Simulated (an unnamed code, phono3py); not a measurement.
## HgS (Cinnabar, P3_221): solver, mesh and scattering choices in phono3py

Wanted: the sensitivity of κ of HgS (Cinnabar) to the choices of the transport step.

Program: the unnamed code and phono3py 4.10.0. Level of theory: DFT PBE, scalar-relativistic, plane waves, PAW, in the first sound run; inputs show where later runs differ. Results are calculated unless marked as measured.

### 1. Set-up

It takes space group P3_221 (No. 154, trigonal). The conventional cell has a = 4.465 Å, b = 4.465 Å, c = 9.759 Å, α = 90.00°, β = 90.00°, γ = 120.00°. Nearest to Hg lie 2 S at 2.37 Å. Nearest to S lie 2 Hg at 2.37 Å. Farther neighbours and most contacts between anions are not listed.

### 2. The earlier run that gave the force constants

Contents of input.yaml:

```yaml
crystal:
  lattice:
    - [4.4652019248, 0.0, 0.0]
    - [-2.2326009624, 3.8669782999, 0.0]
    - [0.0, 0.0, 9.7589512539]
  atoms:
    - { symbol: Hg, position: [0.7693256612, 0.0, 0.6666666667] }
    - { symbol: Hg, position: [0.0, 0.7693256612, 0.3333333333] }
    - { symbol: Hg, position: [0.2306743388, 0.2306743388, 0.0] }
    - { symbol: S, position: [0.4467747807, 0.0, 0.1666666667] }
    - { symbol: S, position: [0.0, 0.4467747807, 0.8333333333] }
    - { symbol: S, position: [0.5532252193, 0.5532252193, 0.5] }
kpoints:
  mp_grid: { grid: [6, 6, 2] }
hamiltonian:
  xc: pbe
scf:
  occupations: { method: fixed }
output:
  eigenvalues: true
phonons:
  method: fd
  dielectric: true
  supercell: [2, 2, 1]
  temperatures: { t_max: 1000, t_step: 50 }
  qpath:
    path:
      - [[0.0, 0.0, 0.0], [0.5, 0.0, 0.0], [0.33333333, 0.33333333, 0.0], [0.0, 0.0, 0.0], [0.0, 0.0, 0.5], [0.5, 0.0, 0.5], [0.33333333, 0.33333333, 0.5], [0.0, 0.0, 0.5]]
      - [[0.5, 0.0, 0.5], [0.5, 0.0, 0.0]]
      - [[0.33333333, 0.33333333, 0.0], [0.33333333, 0.33333333, 0.5]]
    npoints: 10
  third_order: { supercell: [2, 2, 1], pair_cutoff: 3.838 }
  lattice_thermal_conductivity:
    qmesh: [13, 13, 5]
    temperatures: [100.0, 150.0, 200.0, 300.0, 400.0, 500.0, 600.0, 800.0]
    isotope_mass_variance:
      - { species: Hg, variance: 6.525e-05 }
      - { species: S, variance: 0.0001651 }
```

Launch:

```sh
dft run input.yaml --threads 18 --pin off --max-ram 92160MiB --backend cuda --events-out ev --progress --plain --runs-dir out --max-vram 78GiB
```

Elapsed: 1.8 min, on 1 × NVIDIA GB200 with 18 threads of Arm Neoverse V2, shared host; peak memory 3.2 GiB.

This step gave:

```
highest frequency            : 360.3 cm⁻¹
κ at 300 K (relaxation time) : 1.913 W/m/K
κ at 300 K (full solution)   : 1.973 W/m/K
dipole term                  : run
third-order blocks           : 168
```

### 3. Relaxation-time solution

The base run: each mode relaxes on its own with natural isotopes, and rates are split into normal and umklapp parts.

This step: DFT PBE, scalar-relativistic, plane waves, PAW; phono3py on the unnamed code's force constants (phono3py 4.10.0).

Contents of phono3py.yaml:

```yaml
phono3py:
  version: "4.10.0"
  frequency_unit_conversion_factor: 15.633302
  symmetry_tolerance: 1.00000e-05

physical_unit:
  atomic_mass: "AMU"
  length: "angstrom"

space_group:
  type: "P3_221"
  number: 154
  Hall_symbol: "P 32 2\""

primitive_matrix:
- [  1.000000000000000,  0.000000000000000,  0.000000000000000 ]
- [  0.000000000000000,  1.000000000000000,  0.000000000000000 ]
- [  0.000000000000000,  0.000000000000000,  1.000000000000000 ]

supercell_matrix:
- [   2,   0,   0 ]
- [   0,   2,   0 ]
- [   0,   0,   1 ]

# [primitive_cell block left out]
unit_cell:
  lattice:
  - [     4.465201924797706,     0.000000000000000,     0.000000000000000 ] # a
  - [    -2.232600962398853,     3.866978299901986,     0.000000000000000 ] # b
  - [     0.000000000000000,     0.000000000000000,     9.758951253899999 ] # c
  points:
  - symbol: Hg # 1
    coordinates: [  0.769325661200000,  0.000000000000000,  0.666666666666667 ]
    mass: 200.592000
    reduced_to: 1
  - symbol: Hg # 2
    coordinates: [  0.000000000000000,  0.769325661200000,  0.333333333333333 ]
    mass: 200.592000
    reduced_to: 2
  - symbol: Hg # 3
    coordinates: [  0.230674338800000,  0.230674338800000,  0.000000000000000 ]
    mass: 200.592000
    reduced_to: 3
  - symbol: S # 4
    coordinates: [  0.446774780700000,  0.000000000000000,  0.166666666666667 ]
    mass: 32.060000
    reduced_to: 4
  - symbol: S # 5
    coordinates: [  0.000000000000000,  0.446774780700000,  0.833333333333333 ]
    mass: 32.060000
    reduced_to: 5
  - symbol: S # 6
    coordinates: [  0.553225219300000,  0.553225219300000,  0.500000000000000 ]
    mass: 32.060000
    reduced_to: 6

# [supercell block left out]
phonon_supercell_matrix:
- [   2,   0,   0 ]
- [   0,   2,   0 ]
- [   0,   0,   1 ]

# [phonon_primitive_cell block left out]
# [phonon_supercell block left out]
nac:
  born_effective_charge:
  - # 1 (Hg)
    - [  0.925609239856292,  0.000000000000000,  0.000000000000000 ]
    - [  0.000000000000000,  1.883785317413608,  0.145232903355379 ]
    - [  0.000000000000000,  0.914338916638831,  2.049725641211024 ]
  - # 2 (Hg)
    - [  1.644241298024280,  0.414902412231582, -0.125775383771129 ]
    - [  0.414902412231582,  1.165153259245621, -0.072616451677690 ]
    - [ -0.791840729477970, -0.457169458319416,  2.049725641211024 ]
  - # 3 (Hg)
    - [  1.644241298024280, -0.414902412231582,  0.125775383771129 ]
    - [ -0.414902412231582,  1.165153259245621, -0.072616451677690 ]
    - [  0.791840729477970, -0.457169458319416,  2.049725641211024 ]
  - # 4 (S)
    - [ -1.339485540350419,  0.000000000000000,  0.000000000000000 ]
    - [  0.000000000000000, -1.469909016919481, -0.007623402417576 ]
    - [  0.000000000000000,  0.199573763225064, -2.049725641211025 ]
  - # 5 (S)
    - [ -1.437303147777216, -0.056475021979346,  0.006602060156892 ]
    - [ -0.056475021979346, -1.372091409492684,  0.003811701208788 ]
    - [ -0.172835948881766, -0.099786881612532, -2.049725641211026 ]
  - # 6 (S)
    - [ -1.437303147777216,  0.056475021979346, -0.006602060156892 ]
    - [  0.056475021979346, -1.372091409492684,  0.003811701208788 ]
    - [  0.172835948881766, -0.099786881612532, -2.049725641211025 ]
  dielectric_constant:
    - [  5.557940479232872,  0.000000000000000,  0.000000000000000 ]
    - [  0.000000000000000,  5.557940479232870,  0.000000000000000 ]
    - [  0.000000000000000,  0.000000000000000,  7.710251216933109 ]
  unit_conversion_factor: 14.399645
```

Launch:

```sh
phono3py phono3py.yaml --mesh 13 13 5 --br --isotope --nu --ts 100 150 200 300 400 500 600 800
```

Log:

```text
Rust backend (phonors) using rayon (8 threads).
Running in phono3py.load mode.
Spglib version 2.8.0
----------------------------- General settings -----------------------------
Run mode: conductivity-RTA
HDF5 data compression filter: gzip
Crystal structure was read from "phono3py.yaml".
Supercell (dim): [2 2 1]
Phonon supercell (dim-fc2): [2 2 1]
Primitive matrix:
  [1. 0. 0.]
  [0. 1. 0.]
  [0. 0. 1.]
Spacegroup: P3_221 (154)
Use -v option to watch primitive cell, unit cell, and supercell structures.
NAC parameters were read from "phono3py.yaml".
fc3 was read from "fc3.hdf5".
fc2 was read from "fc2.hdf5".
----------------------------- Force constants ------------------------------
Max drift of fc3: 0.00000300 (xxx) 0.00000300 (xxx) 0.00000300 (xxx)
Max drift of fc2: 0.00000500 (yy) 0.00000500 (yy)
--------------------------- Calculation settings ---------------------------
Non-analytical term correction (NAC): True
NAC unit conversion factor:  14.39964
BZ integration: Tetrahedron-method
Temperature:  100.0  150.0  200.0  300.0  400.0 ... 800.0
Cutoff frequency: 0.01
Mesh sampling: [ 13 13 5 ]
Generating grid system ... [ 13 13 5 ]
fc3-r2q-transformation over three atoms: True
--------------------------- Phonon calculations ----------------------------
Use NAC by Gonze et al. (no real space sum in current implementation)
  PRB 50, 13035(R) (1994), PRB 55, 10355 (1997)
  G-cutoff distance: 0.75, Number of G-points: 309, Lambda: 0.20
Running harmonic phonon calculations...
-------------------- Lattice thermal conductivity (RTA) --------------------
Running heat capacity calculations...
Running velocity calculations...
Running isotope scattering calculations with tetrahedron method...
======================= Grid point 0 (1/91) =======================
q-point: ( 0.00  0.00  0.00)
Boundary mean free path (millimeter): 1000.000
Mass variance parameters: 6.53e-05 6.53e-05 6.53e-05 1.65e-04 1.65e-04 1.65e-04
Number of triplets: 91
Frequency     group velocity (x, y, z)     |gv|
   0.001   (   0.000    0.000    0.000)    0.000
   0.001   (   0.000    0.000   -0.000)    0.000
   0.002   (   0.000   -0.000    0.000)    0.000
   1.015   (   0.000    0.000    0.000)    0.000
   1.168   (   0.000    0.000    0.000)    0.000
   1.168   (   0.000    0.000    0.000)    0.000
   1.477   (   0.000    0.000   -0.000)    0.000
   2.326   (   0.000    0.000   -0.000)    0.000
   2.326   (   0.000    0.000   -0.000)    0.000
   2.354   (  -0.000    0.000    0.000)    0.000
   2.816   (   0.000    0.000   -0.000)    0.000
   2.816   (   0.000    0.000    0.000)    0.000
   8.098   (   0.000    0.000    0.000)    0.000
   8.715   (   0.000    0.000    0.000)    0.000
   8.715   (   0.000    0.000    0.000)    0.000
  10.151   (   0.000    0.000    0.000)    0.000
[...]
======================= Grid point 1 (2/91) =======================
q-point: ( 0.08  0.00  0.00)
Boundary mean free path (millimeter): 1000.000
Mass variance parameters: 6.53e-05 6.53e-05 6.53e-05 1.65e-04 1.65e-04 1.65e-04
Number of triplets: 231
Frequency     group velocity (x, y, z)     |gv|
[...]
[88 grid points left out]
======================= Grid point 420 (91/91) =======================
q-point: ( 0.31  0.31  0.40)
Boundary mean free path (millimeter): 1000.000
Mass variance parameters: 6.53e-05 6.53e-05 6.53e-05 1.65e-04 1.65e-04 1.65e-04
Number of triplets: 423
Frequency     group velocity (x, y, z)     |gv|
[...]
3.261   (  -0.085   -0.286   -8.406)    8.411
   3.558   (   0.180    0.456   -2.678)    2.722
   8.619   (   0.677    1.137    4.151)    4.357
   8.736   (  -0.271   -0.435   -5.083)    5.109
   9.360   (  -0.069   -0.016    8.095)    8.095
   9.662   (   0.105    0.107   -7.900)    7.902
  10.295   (   0.109    0.070    5.456)    5.458
  10.394   (  -0.032    0.041   -3.943)    3.943
=================== End of collection of collisions ===================
----------- Thermal conductivity (W/m-k) with tetrahedron method -----------
#  T(K)        xx         yy         zz         yz         xz         xy
  100.0       4.082      4.082      8.046      0.000      0.000     -0.000
  150.0       2.683      2.683      5.526      0.000      0.000     -0.000
  200.0       2.003      2.003      4.239      0.000      0.000     -0.000
  300.0       1.332      1.332      2.903      0.000      0.000     -0.000
  400.0       0.999      0.999      2.209      0.000      0.000     -0.000
  500.0       0.800      0.800      1.782      0.000      0.000     -0.000
  600.0       0.667      0.667      1.494      0.000      0.000     -0.000
  800.0       0.501      0.501      1.128      0.000      0.000     -0.000

Thermal conductivity related properties were written into
"kappa-m13135.hdf5".
Summary of calculation was written in "phono3py.yaml".
```

It took 5.5 s on 8 threads of Arm Neoverse V1, shared host; peak memory 0.08 GiB.

Numbers from this step:

```yaml
kappa_at_300_k: 1.856 W/m/K
kappa_xx_yy_zz_at_300_k: 1.332, 1.332, 2.903 W/m/K
normal_share_of_three_phonon_scattering_at_300_k: 0.539
```

W/m/K. Kappa, by row:

```csv
T (K),xx,yy,zz,yz,xz,xy
100,4.082,4.082,8.046,0,0,0
150,2.683,2.683,5.526,0,0,0
200,2.003,2.003,4.239,0,0,0
300,1.332,1.332,2.903,0,0,0
400,0.9994,0.9994,2.209,0,0,0
500,0.8,0.8,1.782,0,0,0
600,0.667,0.667,1.494,0,0,0
800,0.5008,0.5008,1.128,0,0,0
```

The lattice thermal conductivity by temperature:

```csv
temperature (K),xx (W/m/K),zz (W/m/K)
100,4.08,8.05
150,2.68,5.53
200,2.00,4.24
300,1.33,2.90
400,0.999,2.21
500,0.8,1.78
600,0.667,1.49
800,0.501,1.13
```

Table of mean scattering rate at 300 K by frequency:

```csv
frequency (THz),normal (1/ps),umklapp (1/ps)
0.22,0.0146,0.00794
0.67,0.0204,0.0183
1.12,0.0325,0.0243
1.57,0.0742,0.0804
2.02,0.13,0.105
2.47,0.175,0.12
2.92,0.207,0.171
3.37,0.172,0.136
3.82,0.265,0.203
4.27,-,-
4.72,-,-
5.17,-,-
5.62,-,-
6.07,-,-
6.52,-,-
6.97,-,-
7.42,-,-
7.87,0.356,0
8.32,0.193,0.172
8.77,0.154,0.114
9.22,0.229,0.243
9.67,0.247,0.29
10.12,0.277,0.204
10.57,0.141,0.165
```

The base value at 300 K is 1.86 W/(m K).

The lattice thermal conductivity is 1.33 W/m/K at 300 K (xx), going as T^-1.0 above 200 K; 2.90 W/m/K at 300 K (zz), going as T^-1.0 above 200 K.

### 4. Two programs, one set of constants

This step: DFT PBE, scalar-relativistic, plane waves, PAW (unnamed code).

The unnamed code's figure includes its coherence part. Comparison, by row:

```csv
T (K),unnamed-code RTA (W/m/K),phono3py RTA (W/m/K),difference (%)
100,5.429,5.403,-0.47
150,3.667,3.631,-0.99
200,2.793,2.748,-1.6
300,1.913,1.856,-2.98
400,1.467,1.403,-4.41
500,1.199,1.127,-5.95
600,1.018,0.9427,-7.43
800,0.7925,0.7099,-10.43
```

### 5. Without isotopes, third order supercell 2×2×1, supercell 2×2×1

Leaving out the isotope term shows how much the natural mass disorder scatters.

This step: DFT PBE, scalar-relativistic, plane waves, PAW; phono3py on the unnamed code's force constants (phono3py 4.10.0).

phono3py.yaml is that of step 3.

Launch:

```sh
phono3py phono3py.yaml --mesh 13 13 5 --br --ts 100 150 200 300 400 500 600 800
```

Log:

```text
[banner, memory and clock lines left out]
Rust backend (phonors) using rayon (8 threads).
Running in phono3py.load mode.
Spglib version 2.8.0
----------------------------- General settings -----------------------------
Run mode: conductivity-RTA
HDF5 data compression filter: gzip
Crystal structure was read from "phono3py.yaml".
Supercell (dim): [2 2 1]
Phonon supercell (dim-fc2): [2 2 1]
Primitive matrix:
  [1. 0. 0.]
  [0. 1. 0.]
  [0. 0. 1.]
Spacegroup: P3_221 (154)
Use -v option to watch primitive cell, unit cell, and supercell structures.
NAC parameters were read from "phono3py.yaml".
fc3 was read from "fc3.hdf5".
fc2 was read from "fc2.hdf5".
----------------------------- Force constants ------------------------------
Max drift of fc3: 0.00000300 (xxx) 0.00000300 (xxx) 0.00000300 (xxx)
Max drift of fc2: 0.00000500 (yy) 0.00000500 (yy)
--------------------------- Calculation settings ---------------------------
Non-analytical term correction (NAC): True
NAC unit conversion factor:  14.39964
BZ integration: Tetrahedron-method
Temperature:  100.0  150.0  200.0  300.0  400.0 ... 800.0
Cutoff frequency: 0.01
Mesh sampling: [ 13 13 5 ]
Generating grid system ... [ 13 13 5 ]
fc3-r2q-transformation over three atoms: True
--------------------------- Phonon calculations ----------------------------
  PRB 50, 13035(R) (1994), PRB 55, 10355 (1997)
  G-cutoff distance: 0.75, Number of G-points: 309, Lambda: 0.20
Running harmonic phonon calculations...
-------------------- Lattice thermal conductivity (RTA) --------------------
Running heat capacity calculations...
Running velocity calculations...
======================= Grid point 0 (1/91) =======================
q-point: ( 0.00  0.00  0.00)
Boundary mean free path (millimeter): 1000.000
Number of triplets: 91
Frequency     group velocity (x, y, z)     |gv|
   0.001   (   0.000    0.000    0.000)    0.000
   0.001   (   0.000    0.000   -0.000)    0.000
   0.002   (   0.000   -0.000    0.000)    0.000
   1.015   (   0.000    0.000    0.000)    0.000
   1.168   (   0.000    0.000    0.000)    0.000
   1.168   (   0.000    0.000    0.000)    0.000
   1.477   (   0.000    0.000   -0.000)    0.000
   2.326   (   0.000    0.000   -0.000)    0.000
   2.326   (   0.000    0.000   -0.000)    0.000
   2.354   (  -0.000    0.000    0.000)    0.000
   2.816   (   0.000    0.000   -0.000)    0.000
   2.816   (   0.000    0.000    0.000)    0.000
   8.098   (   0.000    0.000    0.000)    0.000
   8.715   (   0.000    0.000    0.000)    0.000
   8.715   (   0.000    0.000    0.000)    0.000
  10.151   (   0.000    0.000    0.000)    0.000
[...]
======================= Grid point 1 (2/91) =======================
q-point: ( 0.08  0.00  0.00)
Boundary mean free path (millimeter): 1000.000
Number of triplets: 231
Frequency     group velocity (x, y, z)     |gv|
[...]
[88 grid points left out]
======================= Grid point 420 (91/91) =======================
q-point: ( 0.31  0.31  0.40)
Boundary mean free path (millimeter): 1000.000
Number of triplets: 423
Frequency     group velocity (x, y, z)     |gv|
[...]
3.261   (  -0.085   -0.286   -8.406)    8.411
   3.558   (   0.180    0.456   -2.678)    2.722
   8.619   (   0.677    1.137    4.151)    4.357
   8.736   (  -0.271   -0.435   -5.083)    5.109
   9.360   (  -0.069   -0.016    8.095)    8.095
   9.662   (   0.105    0.107   -7.900)    7.902
  10.295   (   0.109    0.070    5.456)    5.458
  10.394   (  -0.032    0.041   -3.943)    3.943
=================== End of collection of collisions ===================
----------- Thermal conductivity (W/m-k) with tetrahedron method -----------
#  T(K)        xx         yy         zz         yz         xz         xy
  100.0       4.173      4.173      8.509      0.000      0.000     -0.000
  150.0       2.733      2.733      5.823      0.000      0.000     -0.000
  200.0       2.035      2.035      4.448      0.000      0.000     -0.000
  300.0       1.349      1.349      3.020      0.000      0.000     -0.000
  400.0       1.010      1.010      2.282      0.000      0.000     -0.000
  500.0       0.807      0.807      1.833      0.000      0.000     -0.000
  600.0       0.672      0.672      1.531      0.000      0.000     -0.000
  800.0       0.504      0.504      1.151      0.000      0.000     -0.000

Thermal conductivity related properties were written into
"kappa-m13135.hdf5".
Summary of calculation was written in "phono3py.yaml".
```

Wall time 4.4 s (8 threads); peak memory 0.08 GiB; 28 s of CPU time.

This step gave:

```
κ at 300 K            : 1.906 W/m/K
κ xx, yy, zz at 300 K : 1.349, 1.349, 3.02 W/m/K
```

W/m/K. Kappa, by row:

```csv
T (K),xx,yy,zz,yz,xz,xy
100,4.173,4.173,8.509,0,0,0
150,2.733,2.733,5.823,0,0,0
200,2.035,2.035,4.448,0,0,0
300,1.349,1.349,3.02,0,0,0
400,1.01,1.01,2.282,0,0,0
500,0.8069,0.8069,1.833,0,0,0
600,0.6721,0.6721,1.531,0,0,0
800,0.5038,0.5038,1.151,0,0,0
```

κ at 300 K goes from 1.86 in the base run to 1.91 W/(m K).

(Part 1 of 6 ends here.)

[Logs are printed without paths, hosts, clocks, repeated set-up lines and the standing remarks that a program may print on its own settings, such as how far it seeks lower states.]

[Hosts, paths, dates, database ids (printed as entryN), source tags and the programs' standing remarks are cut or masked in the printed files.]

[A step with changed settings may run another functional than the one named; its input shows which.]
